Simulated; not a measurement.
Planning a run of the program on ZrO2 (P2_1/c). The input:

```yaml
crystal:
  lattice:
    - [5.1462, 0.0, 0.0]
    - [0.0, 5.2082, 0.0]
    - [-0.8543355407, 0.0, 5.2463940982]
  atoms:
    - { symbol: Zr, position: [0.2754, 0.0395, 0.2083] }
    - { symbol: Zr, position: [0.7246, 0.5395, 0.2917] }
    - { symbol: Zr, position: [0.7246, 0.9605, 0.7917] }
    - { symbol: Zr, position: [0.2754, 0.4605, 0.7083] }
    - { symbol: O, position: [0.07, 0.3317, 0.3447] }
    - { symbol: O, position: [0.93, 0.8317, 0.1553] }
    - { symbol: O, position: [0.93, 0.6683, 0.6553] }
    - { symbol: O, position: [0.07, 0.1683, 0.8447] }
    - { symbol: O, position: [0.4496, 0.7569, 0.4792] }
    - { symbol: O, position: [0.5504, 0.2569, 0.0208] }
    - { symbol: O, position: [0.5504, 0.2431, 0.5208] }
    - { symbol: O, position: [0.4496, 0.7431, 0.9792] }
kpoints:
  mp_grid: { grid: [2, 2, 2] }
hamiltonian:
  xc: pbe
  pseudopotentials: { kind: paw, paw: { folder: soft_1 } }
scf:
  occupations: { method: fixed }
gw:
  n_empty_bands: 319
  ecut_chi: 100
  qp_bands: [lowest, c2]
  qp_kpoints: [[0, 0, 0]]
  screening: { model: contour_deformation }
```

```sh
dft run input.yaml --threads 3 --pin off --max-ram 92160MiB --backend cuda --events-out ev --progress --plain --runs-dir out --devices 1 --max-vram 13GiB
```

Q: Estimate wall time and host memory on 1 × NVIDIA H100 80GB HBM3 (shared by 6 runs) with 3 threads of AMD EPYC 7R13 (Zen 3), shared host.

It took 15 s; on shared hardware allow 7.7 s to 31 s. Peak host memory was 1.2 GiB. The sizes that set the cost: 2751 plane waves a state, 8 irreducible k points, 367 bands summed, 317 plane waves in the screening and 9 SCF cycles.

The screening grows as filled bands × empty bands × pairs of k points, times the square of the screening basis for the matrix.

[Paths, hosts, dates, memory and timing lines, banners, echoed tables and standing remarks are left out of the program output.]

[Logs are printed without paths, hosts, clocks, repeated set-up lines and the standing remarks that a program may print on its own settings, such as how far it seeks lower states.]

[Runs of the session that timed out or met a known fault of the program may be left out.]

[Cells called generated may have been cut or substituted from an entry of the Crystallography Open Database or the Materials Project.]

[Hosts, paths, dates, database ids (printed as entryN), source tags and the programs' standing remarks are cut or masked in the printed files.]
